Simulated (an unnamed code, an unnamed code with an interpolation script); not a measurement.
# CaSnO3 (R-3): what limits a Wannier interpolation of GW

How do the Wannier model and the GW settings move the interpolated bands of CaSnO3 (R-3)?

Program: the unnamed code. Level of theory: maximally localised Wannier functions, LDA, plane waves, PAW; PAW set soft_1. Results are calculated unless marked as measured.

## Step 1: Set-up

The structure is trigonal, space group R-3 (No. 148). The conventional cell has a = 5.487 Å, b = 5.487 Å, c = 15.287 Å, α = 90.00°, β = 90.00°, γ = 120.00°. Nearest to Ca lie 6 O at 2.28 to 2.44 Å. Nearest to Sn lie 6 O at 2.06 to 2.12 Å. Nearest to O lie 2 Sn at 2.06 to 2.12 Å and 2 Ca at 2.28 to 2.44 Å. Farther neighbours and most contacts between anions are not listed.

Geometry: measured cell, ions relaxed with LDA. The runs that relaxed it are not among those shown.

## Step 2: Wannier model on 8×8×8

Localised functions give a small Hamiltonian that interpolates between mesh points at no cost.

input.yaml reads:

```yaml
crystal:
  lattice:
    - [2.7435189152, 1.5839713842, 5.0955018022]
    - [-2.7435189152, 1.5839713842, 5.0955018022]
    - [0.0, -3.1679427685, 5.0955018022]
  atoms:
    - { symbol: Ca, position: [0.6381912093, 0.6381912093, 0.6381912093] }
    - { symbol: Ca, position: [0.3618087907, 0.3618087907, 0.3618087907] }
    - { symbol: Sn, position: [0.8458501568, 0.8458501568, 0.8458501568] }
    - { symbol: Sn, position: [0.1541498432, 0.1541498432, 0.1541498432] }
    - { symbol: O, position: [0.7911651827, 0.0356002882, 0.4445919587] }
    - { symbol: O, position: [0.0356002882, 0.4445919587, 0.7911651827] }
    - { symbol: O, position: [0.4445919587, 0.7911651827, 0.0356002882] }
    - { symbol: O, position: [0.2088348173, 0.9643997118, 0.5554080413] }
    - { symbol: O, position: [0.9643997118, 0.5554080413, 0.2088348173] }
    - { symbol: O, position: [0.5554080413, 0.2088348173, 0.9643997118] }
kpoints:
  mp_grid: { grid: [4, 4, 4] }
hamiltonian:
  xc: lda
  pseudopotentials: { kind: paw, paw: { folder: soft_1 }, xc_functional: pbe }
scf:
  occupations: { method: fixed }
  n_extra_bands: 70
output:
  wannier:
    kmesh: [8, 8, 8]
    projections:
      - { species: O, l: p, shell: 2 }
      - { species: Sn, l: s, shell: 5 }
      - { species: Sn, l: p, shell: 5 }
    minimise: true
    write_hr: true
    seedname: w
    conv_tol: 1.0e-06
    max_iter: 20000
    stability_check: false
    disentanglement:
      window: [0.55, 19.73]
      frozen_window: [0.55, 13.36]
      conv_tol: 1.0e-08
```

Started as:

```
dft run input.yaml --threads 3 --pin off --max-ram 92160MiB --backend cuda --events-out ev --progress --plain --runs-dir out --devices 1 --max-vram 13GiB
```

Numbers of over 12 decimals in the logs are rounded to 6 here.

What it wrote:

```text
scf.n_extra_bands = 70 over 42 filled bands (N_el = 84.0): the run solves 112 bands
GPUs: using 1 of 1 available (devices: 1).
Engine: dft, x86_64-unknown-linux-gnu
Pseudopotentials: kind: paw
Pseudopotential: Ca, paw, valence charge 10, recommended cutoff 420 eV (normal), soft_1/Ca.paw
Pseudopotential: Sn, paw, valence charge 14, recommended cutoff 420 eV (normal), soft_1/Sn.paw
Pseudopotential: O, paw, valence charge 6, recommended cutoff 420 eV (normal), soft_1/O.paw
Functional definition: SPW92
  exchange = slater_x
  correlation = pw_c
device memory: the entry about to start is reckoned to put 4.6 GiB on a device that reports 44.8 GiB free (of which the cap on the GPU budget leaves the run 13.0 GiB)
GPU FFT provider: cuFFT
GPU libraries: cuBLAS 13.8.2, cuFFT 12.4.0, cuSOLVER 12.3.4
Crystal: 10 atoms, lattice volume = 132.860 Å³
Basis set: ecut = 420 eV, 2579 PW (Γ)
Bands: 112, of which v1, the nominal top of the filled ones, is band 42 counted from 1 (41 counted from 0)
Symmetry: 6 space group operations
Space group: R-3 (ITA 148), of the structure as read, at distance tolerance 5.1e-5 Å
k-points: 14 of 64
Non-local potential: Ca, projectors of the file, l = 0: 3, l = 1: 2, l = 2: 2
Non-local potential: Sn, projectors of the file, l = 0: 2, l = 1: 2, l = 2: 2, l = 3: 1
Non-local potential: O, projectors of the file, l = 0: 2, l = 1: 2, l = 2: 1
PAW form: soft (Blöchl's): semilocal exchange-correlation on the pseudo side does not see the compensation charge
PAW frozen core: Ca, regenerated for the run's functional, and the local potential with it (the file was generated under x = pbe(κ = 0.804, μ = 0.219515), c = pbe(β = 0.066725))
PAW frozen core: Sn, regenerated for the run's functional, and the local potential with it (the file was generated under x = pbe(κ = 0.804, μ = 0.219515), c = pbe(β = 0.066725))
PAW frozen core: O, regenerated for the run's functional, and the local potential with it (the file was generated under x = pbe(κ = 0.804, μ = 0.219515), c = pbe(β = 0.066725))
PAW one-centre angular grid: Ca, 110 points (default); XC on 64 Gauss nodes
PAW one-centre angular grid: Sn, 590 points (default); XC on 64 Gauss nodes
PAW one-centre angular grid: O, 110 points (default); XC on 64 Gauss nodes
Initial density: superposition of atomic densities (chi_scale 0.1, normalization cell, long waves kept (reshape's long-wave potential 0.04 eV rms))
Initial wavefunctions: pseudopotential atomic-orbital guess
GPU buffer pool allocated for 91125 grid points (all kernels)
GPU transforms: local potential and band sums: pruned to the plane-wave sphere, on 45×45×45
Functional: x = slater, c = lda
[...]
E_local      = -5495.309680  (includes V_loc(G=0)·N_el)
  E_nonlocal   = 813.001841
  E_hartree    = 2263.623373
  E_xc         = -926.696332
  E_vxc        = -1024.547627  (∫ρ·V_xc dr)
  E_paw        = -11014.966790  (= ΣΔE_a)
  E_vpaw       = -1074.435074  (= ΣTr[D̂ρ^β])
  E_aug_tail   = 0.005358  (compensation charges beyond the density's cutoff)
  E_ewald      = -6147.316623
  E_core_change = 1.997643  (= ΣΔE_core)
  E_smearing   = -0.000000  (= −TS)
  E_closure    = -0.000000  (closes the sum)
  Σ components = -18644.491279   (vs F -18644.491279, Δ=0.00e0)
--- Band table (eV; the first three rows and the last of 14) ---
  k-point 0: bands = [... 38 lower, 6.9363, 6.9363, 6.9760, 6.9760, 10.3574, 13.5356, 14.0236, 14.3402, ... 66 higher]
  k-point 1: bands = [... 38 lower, 6.8695, 6.9939, 7.0152, 7.1480, 11.3088, 13.3186, 13.7895, 14.0801, ... 66 higher]
  k-point 2: bands = [... 38 lower, 6.9702, 7.0024, 7.0159, 7.1436, 12.3785, 12.8986, 13.8726, 14.0195, ... 66 higher]
  k-point 13: bands = [... 38 lower, 6.9896, 6.9896, 7.1714, 7.1714, 11.7125, 13.3096, 13.8855, 14.5464, ... 66 higher]
Wannier search: line search 1 of at most 20000: gauge-dependent spread (as the search counts it) 9.0406716 Å², largest recent change 6.5e-1 Å² against conv_tol 1.0e-6 Å², 0 stops escaped
Wannier search: line search 100 of at most 20000: gauge-dependent spread (as the search counts it) 3.8959391 Å², largest recent change 4.1e-3 Å² against conv_tol 1.0e-6 Å², 0 stops escaped
Wannier search: line search 200 of at most 20000: gauge-dependent spread (as the search counts it) 3.7919206 Å², largest recent change 2.4e-4 Å² against conv_tol 1.0e-6 Å², 0 stops escaped
Wannier search: line search 300 of at most 20000: gauge-dependent spread (as the search counts it) 3.7833288 Å², largest recent change 3.3e-5 Å² against conv_tol 1.0e-6 Å², 0 stops escaped
Wannier search: line search 400 of at most 20000: gauge-dependent spread (as the search counts it) 3.7813756 Å², largest recent change 1.9e-5 Å² against conv_tol 1.0e-6 Å², 0 stops escaped
Wannier search: line search 500 of at most 20000: gauge-dependent spread (as the search counts it) 3.7797466 Å², largest recent change 1.6e-5 Å² against conv_tol 1.0e-6 Å², 0 stops escaped
Wannier search: line search 600 of at most 20000: gauge-dependent spread (as the search counts it) 3.7781073 Å², largest recent change 1.9e-5 Å² against conv_tol 1.0e-6 Å², 0 stops escaped
Wannier search: line search 700 of at most 20000: gauge-dependent spread (as the search counts it) 3.7764550 Å², largest recent change 1.9e-5 Å² against conv_tol 1.0e-6 Å², 0 stops escaped
[...]
Wannier search: line search 6700 of at most 20000: gauge-dependent spread (as the search counts it) 3.7244814 Å², largest recent change 1.5e-6 Å² against conv_tol 1.0e-6 Å², 0 stops escaped
Wannier search: line search 6800 of at most 20000: gauge-dependent spread (as the search counts it) 3.7243610 Å², largest recent change 1.1e-6 Å² against conv_tol 1.0e-6 Å², 0 stops escaped
Wannier search: line search 6900 of at most 20000: gauge-dependent spread (as the search counts it) 3.7242462 Å², largest recent change 1.3e-6 Å² against conv_tol 1.0e-6 Å², 0 stops escaped
Wannier search: line search 7000 of at most 20000: gauge-dependent spread (as the search counts it) 3.7241382 Å², largest recent change 1.2e-6 Å² against conv_tol 1.0e-6 Å², 0 stops escaped
[key lines of the parts left out:]
SCF converged after 8 iterations
Free energy (F): -18644.491279 eV
Fermi energy:    7.252064 eV
```

The job ended after 3.1 min (1 × NVIDIA H100 80GB HBM3 (shared by 6 runs) with 3 threads of AMD EPYC 7R13 (Zen 3), shared host; peak memory 1.9 GiB).

This step gave:

* gauge-invariant spread: 43.75 Å²
* diagonal spread: 0.06828 Å²
* off-diagonal spread: 3.656 Å²
* total spread: 47.47 Å²
* least projectability: 0.3869
* localisation steps: 7040
* disentanglement steps: 377
* r.m.s. interpolation error: 4.44e-4 eV
* r.m.s. error near the gap: 5.09e-4 eV

Near the gap the model misses directly solved bands by 0.5 meV r.m.s. and by 9 meV at most in the window tested. This tests the starting bands, not the corrections carried with them.

## Step 3: Wannier model on 4×4×4

Edit input.yaml of step 2 so:

```diff
@@ -26,3 +26,3 @@
   wannier:
-    kmesh: [8, 8, 8]
+    kmesh: [4, 4, 4]
     projections:
```

What it wrote:

```text
[...]
GPUs: using 1 of 1 available (devices: 1).
[...]
GPU FFT provider: cuFFT
GPU libraries: cuBLAS 13.8.2, cuFFT 12.4.0, cuSOLVER 12.3.4
Crystal: 10 atoms, lattice volume = 132.860 Å³
Basis set: ecut = 420 eV, 2579 PW (Γ)
Bands: 112, of which v1, the nominal top of the filled ones, is band 42 counted from 1 (41 counted from 0)
Symmetry: 6 space group operations
[...]
k-points: 14 of 64
[...]
GPU buffer pool allocated for 91125 grid points (all kernels)
[...]
SCF iter   1: F=—  HF=-18649.005470 eV  |F-HF|=—  |Δ(HF+E_count)|=         —  Δρ=7.27e-2  dr2=1.36e1  ethr=3.10e-3  ⟨swp⟩=5.3  Hψ=5859  notcnv=0  defer=937
[...]
SCF iter   8: F=-18644.491279 eV  HF=-18644.491279 eV  |F-HF|=3.65e-9  |Δ(HF+E_count)|=   2.70e-8  Δρ=5.23e-6  dr2=4.93e-8  ethr=1.19e-10  ⟨swp⟩=13.4  Hψ=12791  notcnv=0
SCF 1 converged in 8 iterations: F = -18644.491279 eV  dr2 = 4.93e-8
[...]
NSCF: frozen V_eff on 14 k-points
[...]
SCF converged after 8 iterations
Free energy (F): -18644.491279 eV
[...]
Internal energy: -18644.491279 eV  (E = F + TS)
E sigma→0 (E₀):  -18644.491279 eV
Fermi energy:    7.252064 eV
[...]
--- Band table (eV; the first three rows and the last of 14) ---
  k-point 0: bands = [... 38 lower, 6.9363, 6.9363, 6.9760, 6.9760, 10.3574, 13.5356, 14.0236, 14.3402, ... 66 higher]
  k-point 1: bands = [... 38 lower, 6.8695, 6.9939, 7.0152, 7.1480, 11.3088, 13.3186, 13.7895, 14.0801, ... 66 higher]
  k-point 2: bands = [... 38 lower, 6.9702, 7.0024, 7.0159, 7.1436, 12.3785, 12.8986, 13.8726, 14.0195, ... 66 higher]
  k-point 13: bands = [... 38 lower, 6.9896, 6.9896, 7.1714, 7.1714, 11.7125, 13.3096, 13.8855, 14.5464, ... 66 higher]
[...]
```

Elapsed: 19 s, on 1 × NVIDIA H100 80GB HBM3 (shared by 6 runs) with 3 threads; peak memory 1.1 GiB.

This step gave:

| Item | Value |
| --- | --- |
| gauge-invariant spread | 38.63 Å² |
| diagonal spread | 0.05441 Å² |
| off-diagonal spread | 3.707 Å² |
| total spread | 42.40 Å² |
| least projectability | 0.3858 |
| localisation steps | 2324 |
| disentanglement steps | 75 |
| r.m.s. interpolation error | 0.003471 eV |
| r.m.s. error near the gap | 0.003876 eV |

Near the gap the model misses directly solved bands by 3.9 meV r.m.s. and by 54 meV at most in the window tested. This tests the starting bands, not the corrections carried with them.

Frozen up to 6.08 eV; above it the model need not follow the bands. The electronic bands at the labelled points (eV, zero at the valence-band top; v1 is the highest filled band, c1 the lowest empty one):

```
     point     v4     v3     v2     v1    c1    c2    c3    c4
         Γ  -0.34  -0.34  -0.30  -0.30  3.08  6.26  7.72  9.94
   halfway  -0.33  -0.33  -0.17  -0.17  3.74  6.07  7.27  9.77
         T  -0.28  -0.28  -0.10  -0.10  4.44  6.04  6.73  9.65
   halfway  -0.47  -0.34  -0.08  -0.02  4.67  6.00  7.07  8.99
        H2  -0.36  -0.32  -0.26  -0.12  5.18  5.49  7.64  8.34
jump to H0  -0.36  -0.32  -0.26  -0.12  5.18  5.49  7.64  8.34
   halfway  -0.39  -0.31  -0.17  -0.04  5.14  5.56  7.76  8.29
         L  -0.30  -0.27  -0.26  -0.13  5.10  5.62  7.88  8.16
   halfway  -0.40  -0.28  -0.26  -0.13  4.03  6.04  8.19  8.89
         Γ  -0.34  -0.34  -0.30  -0.30  3.08  6.26  7.72  9.94
   halfway  -0.38  -0.30  -0.14  -0.07  4.33  6.02  8.44  8.63
        S0  -0.36  -0.26  -0.22  -0.14  5.24  5.40  7.76  8.19
jump to S2  -0.36  -0.26  -0.22  -0.14  5.24  5.40  7.76  8.19
   halfway  -0.45  -0.37  -0.21  -0.19  5.06  5.51  7.80  8.33
         F  -0.50  -0.45  -0.21  -0.21  4.97  5.56  7.91  8.37
   halfway  -0.51  -0.35  -0.17  -0.03  4.10  6.06  7.92  8.85
         Γ  -0.34  -0.34  -0.30  -0.30  3.08  6.26  7.72  9.94
```

The same for Kohn-Sham, solved directly:

```
point     v4     v3     v2     v1    c1    c2    c3    c4
    Γ  -0.34  -0.34  -0.30  -0.30  3.08  6.26  6.75  7.07
    T  -0.28  -0.28  -0.10  -0.10  4.44  6.04  6.61  7.27
   H2  -0.36  -0.32  -0.26  -0.11  5.18  5.49  6.41  6.70
   H0  -0.36  -0.32  -0.26  -0.11  5.18  5.49  6.41  6.70
    L  -0.30  -0.27  -0.26  -0.13  5.10  5.62  6.60  6.75
    Γ  -0.34  -0.34  -0.30  -0.30  3.08  6.26  6.75  7.07
   S0  -0.36  -0.26  -0.22  -0.14  5.25  5.40  6.28  6.71
   S2  -0.36  -0.26  -0.22  -0.14  5.25  5.40  6.28  6.71
    F  -0.50  -0.45  -0.21  -0.21  4.97  5.56  6.31  6.80
    Γ  -0.34  -0.34  -0.30  -0.30  3.08  6.26  6.75  7.07
```

## Step 4: A faulty Wannier input

Edit input.yaml of step 3 so:

```diff
@@ -39,3 +39,3 @@
       window: [0.55, 19.73]
-      frozen_window: [0.55, 13.36]
+      frozen_window: [0.55, 19.23]
       conv_tol: 1.0e-08
```

What it wrote:

```text
scf.n_extra_bands = 70 over 42 filled bands (N_el = 84.0): the run solves 112 bands
GPUs: using 1 of 1 available (devices: 1).
Engine: dft, x86_64-unknown-linux-gnu
Pseudopotentials: kind: paw
Pseudopotential: Ca, paw, valence charge 10, recommended cutoff 420 eV (normal), soft_1/Ca.paw
Pseudopotential: Sn, paw, valence charge 14, recommended cutoff 420 eV (normal), soft_1/Sn.paw
Pseudopotential: O, paw, valence charge 6, recommended cutoff 420 eV (normal), soft_1/O.paw
Functional definition: SPW92
  exchange = slater_x
  correlation = pw_c
device memory: the entry about to start is reckoned to put 4.6 GiB on a device that reports 47.7 GiB free (of which the cap on the GPU budget leaves the run 13.0 GiB)
GPU FFT provider: cuFFT
GPU libraries: cuBLAS 13.8.2, cuFFT 12.4.0, cuSOLVER 12.3.4
Crystal: 10 atoms, lattice volume = 132.860 Å³
Basis set: ecut = 420 eV, 2579 PW (Γ)
Bands: 112, of which v1, the nominal top of the filled ones, is band 42 counted from 1 (41 counted from 0)
Symmetry: 6 space group operations
Space group: R-3 (ITA 148), of the structure as read, at distance tolerance 5.1e-5 Å
k-points: 14 of 64
Non-local potential: Ca, projectors of the file, l = 0: 3, l = 1: 2, l = 2: 2
Non-local potential: Sn, projectors of the file, l = 0: 2, l = 1: 2, l = 2: 2, l = 3: 1
Non-local potential: O, projectors of the file, l = 0: 2, l = 1: 2, l = 2: 1
PAW form: soft (Blöchl's): semilocal exchange-correlation on the pseudo side does not see the compensation charge
[...]
NSCF: frozen V_eff on 16 k-points
the Wannier pass solved 16 of the 64 points of its mesh, and has the states at the others by symmetry: states obtained by the crystal's operations at points that were solved too leave a residual of 4.62e-13 eV (read by the count's bands and the next), within 1.67e-5 eV
SCF converged after 8 iterations
Free energy (F): -18644.491279 eV
Harris-Foulkes:  -18644.491279 eV  (|F-HF|=3.65e-9)
Internal energy: -18644.491279 eV  (E = F + TS)
E sigma→0 (E₀):  -18644.491279 eV
Fermi energy:    7.252064 eV
--- Per-component energies (eV) ---
  E_band       = -392.867042
  E_kinetic    = 1861.169932
  E_local      = -5495.309680  (includes V_loc(G=0)·N_el)
  E_nonlocal   = 813.001841
  E_hartree    = 2263.623373
  E_xc         = -926.696332
  E_vxc        = -1024.547627  (∫ρ·V_xc dr)
  E_paw        = -11014.966790  (= ΣΔE_a)
  E_vpaw       = -1074.435074  (= ΣTr[D̂ρ^β])
  E_aug_tail   = 0.005358  (compensation charges beyond the density's cutoff)
  E_ewald      = -6147.316623
  E_core_change = 1.997643  (= ΣΔE_core)
  E_smearing   = -0.000000  (= −TS)
  E_closure    = -0.000000  (closes the sum)
  Σ components = -18644.491279   (vs F -18644.491279, Δ=0.00e0)
--- Band table (eV; the first three rows and the last of 14) ---
  k-point 0: bands = [... 38 lower, 6.9363, 6.9363, 6.9760, 6.9760, 10.3574, 13.5356, 14.0236, 14.3402, ... 66 higher]
  k-point 1: bands = [... 38 lower, 6.8695, 6.9939, 7.0152, 7.1480, 11.3088, 13.3186, 13.7895, 14.0801, ... 66 higher]
  k-point 2: bands = [... 38 lower, 6.9702, 7.0024, 7.0159, 7.1436, 12.3785, 12.8986, 13.8726, 14.0195, ... 66 higher]
  k-point 13: bands = [... 38 lower, 6.9896, 6.9896, 7.1714, 7.1714, 11.7125, 13.3096, 13.8855, 14.5464, ... 66 higher]
WARN: one of the run's output files is refused, and neither it nor the files that depend on it are written in full: <dir> frozen window holds 37 > num_wann = 26 bands at ik = 0 (ik counts from 0, the k-points of the .win, .mmn and .eig files from 1)
```

The job ended after 6.7 s (1 × NVIDIA H100 80GB HBM3 (shared by 6 runs) with 3 threads; peak memory 1.1 GiB).

The run ended with an error after its SCF cycle had converged; no result of it is taken.

The fault put into this input: a frozen window with more states than functions.

## Step 5: G0W0: 4×4×4 mesh, 554 empty bands, screening to 150 eV, PAW set soft_1 files

Now the one-shot GW correction: screening in the RPA, then the self-energy of the levels asked for.

This step: G0W0 on LDA, plane waves, PAW; PAW set soft_1.

input.yaml, the sections that differ from step 4:

```yaml
scf:
  occupations: { method: fixed }
gw:
  n_empty_bands: 554
  ecut_chi: 150.0
  qp_bands: [v18, c2]
  screening: { model: contour_deformation }
# crystal, kpoints, hamiltonian: as in step 4
# output: removed
```

What it wrote:

```text
GPUs: using 1 of 1 available (devices: 1).
[...]
GPU FFT provider: cuFFT
GPU libraries: cuBLAS 13.8.2, cuFFT 12.4.0, cuSOLVER 12.3.4
Crystal: 10 atoms, lattice volume = 132.860 Å³
Basis set: ecut = 420 eV, 2579 PW (Γ)
Bands: 52, of which v1, the nominal top of the filled ones, is band 42 counted from 1 (41 counted from 0)
Symmetry: 6 space group operations
[...]
k-points: 14 of 64
[...]
0    32      6.2468   -24.6000     4.7794   -18.8622  0.7466     5.2718     5.2885  root
[...]
13    41      7.1714   -26.2108     4.3886   -21.0801  0.7541     6.4216     6.4293  root
    13    42      7.1714   -26.2108     4.3886   -21.0801  0.7541     6.4216     6.4293  root
    13    43     11.7125   -14.4816    -3.6728   -19.4772  0.8016    13.0502    13.0354  root
    13    44     13.3096   -12.7010    -4.4387   -18.6770  0.8020    14.8738    14.8468  root
[key lines of the parts left out:]
SCF converged after 9 iterations
Free energy (F): -18644.491279 eV
Fermi energy:    7.252103 eV
```

Elapsed: 2.6 min, on 1 × NVIDIA H100 80GB HBM3 (shared by 6 runs) with 3 threads; peak memory 1.9 GiB.

The G0W0 gap on the mesh is 4.907 eV.

## Step 6: G0W0: 2×2×2 mesh, 554 empty bands, screening to 150 eV, PAW set soft_1 files

Edit input.yaml of step 5 so:

```diff
@@ -17,3 +17,3 @@
 kpoints:
-  mp_grid: { grid: [4, 4, 4] }
+  mp_grid: { grid: [2, 2, 2] }
 hamiltonian:
```

What it wrote:

```text
GPUs: using 1 of 1 available (devices: 1).
[...]
concurrent solve slots: 2 of 3 are kept, ahead of what memory takes: no pass of the eigensolver takes more rounds on 2
[...]
GPU FFT provider: cuFFT
GPU libraries: cuBLAS 13.8.2, cuFFT 12.4.0, cuSOLVER 12.3.4
Crystal: 10 atoms, lattice volume = 132.860 Å³
Basis set: ecut = 420 eV, 2579 PW (Γ)
[...]
0    32      6.2485   -24.6366     4.8325   -18.8613  0.7426     5.2878     5.3057  root
[...]
3    41      7.1734   -26.3085     4.4921   -21.0801  0.7487     6.4284     6.4372  root
     3    42      7.1734   -26.3085     4.4921   -21.0801  0.7487     6.4284     6.4372  root
     3    43     11.7130   -14.3398    -3.8272   -19.4765  0.7944    13.0428    13.0224  root
     3    44     13.3109   -12.6222    -4.5511   -18.6767  0.7948    14.8468    14.8143  root
[key lines of the parts left out:]
SCF converged after 9 iterations
Free energy (F): -18644.474949 eV
Fermi energy:    7.173446 eV
```

The job ended after 11 s (1 × NVIDIA H100 80GB HBM3 (shared by 6 runs) with 3 threads; peak memory 1.3 GiB; 14 s of CPU time).

The G0W0 gap on the mesh is 4.972 eV.

(Part 1 of 2 ends here.)

[Paths, hosts, dates, memory and timing lines, banners, echoed tables and standing remarks are left out of the program output.]

[Logs are printed without paths, hosts, clocks, repeated set-up lines and the standing remarks that a program may print on its own settings, such as how far it seeks lower states.]

[Runs of the session that timed out or met a known fault of the program may be left out.]

[Hosts, paths, dates, database ids (printed as entryN), source tags and the programs' standing remarks are cut or masked in the printed files.]
